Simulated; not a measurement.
## Glassy 67SiO2-33BaO (mol %) (131 atoms): a reference run and its variants

Density of this cell: 3.58 g/cm³. The cell holds 131 atoms: 33 Si, 16 Ba and 82 O. Its edges and angles: a = 12.713 Å, b = 12.713 Å, c = 12.713 Å, α = 90.0°, β = 90.0°, γ = 90.0°. 131 atoms (33 Si, 16 Ba, 82 O) placed at random at 3.48 g/cm³, melted at 4000 K for 10 ps at fixed volume with the Morse and Coulomb pair potential with partial charges (Pedone, Malavasi, Menziani, Cormack and Segre, J. Phys. Chem. B 110, 11780 (2006)). Quenched from 4000 K to 300 K at 50 K/ps and fixed volume, held 10 ps at zero pressure, then minimised at fixed cell.

Geometry: as in the input.

Reference run: Kohn-Sham DFT, PBE, PAW (set soft_2), plane waves, cutoff 420 eV, Γ point, gaussian smearing of 0.05 eV.

- r.m.s. force component: 0.9708 eV/Å
- pressure: 4.441 GPa
- gap (highest filled to lowest empty level): 2.766 eV
- SCF cycles: 9
- time: 36 s on 4 threads of AMD EPYC 9B14 (Zen 4), shared host

**Question.** The same geometry is run again with each of these changes. How far do the results move, and how long does each run take?
- functional r2SCAN (500 eV)
- functional LDA
- functional PBEsol

Each row is set against the plane-wave reference (Kohn-Sham DFT, PBE, PAW (set soft_2), plane waves; r.m.s. force component 0.971 eV/Å). Times are for 4 threads of AMD EPYC 9B14 (Zen 4), shared host. The reference's time includes grids, which some other runs skip.

| run | Δ force, r.m.s. (meV/Å) | share of r.m.s. force (%) | Δ pressure (GPa) | Δ gap (eV) | cycles | time | host memory (GiB) |
| --- | --- | --- | --- | --- | --- | --- | --- |
| reference | - | - | - | - | 9 | 36 s | 3.1 |
| functional r2SCAN (500 eV) | 164 | 16.9 | -3.74 | 0.485 | 10 | 71 s | 6.0 |
| functional LDA | 176 | 18.1 | -6.42 | -0.178 | 10 | 34 s | 2.9 |
| functional PBEsol | 53.6 | 5.52 | -2.79 | -0.0756 | 10 | 32 s | 3.1 |

Among the changes of functional, dispersion, potentials or spin set against this reference, functional LDA moves the forces most, by 176 meV/Å r.m.s. (18 %). 

[Hosts, paths, dates, database ids (printed as entryN), source tags and the programs' standing remarks are cut or masked in the printed files.]
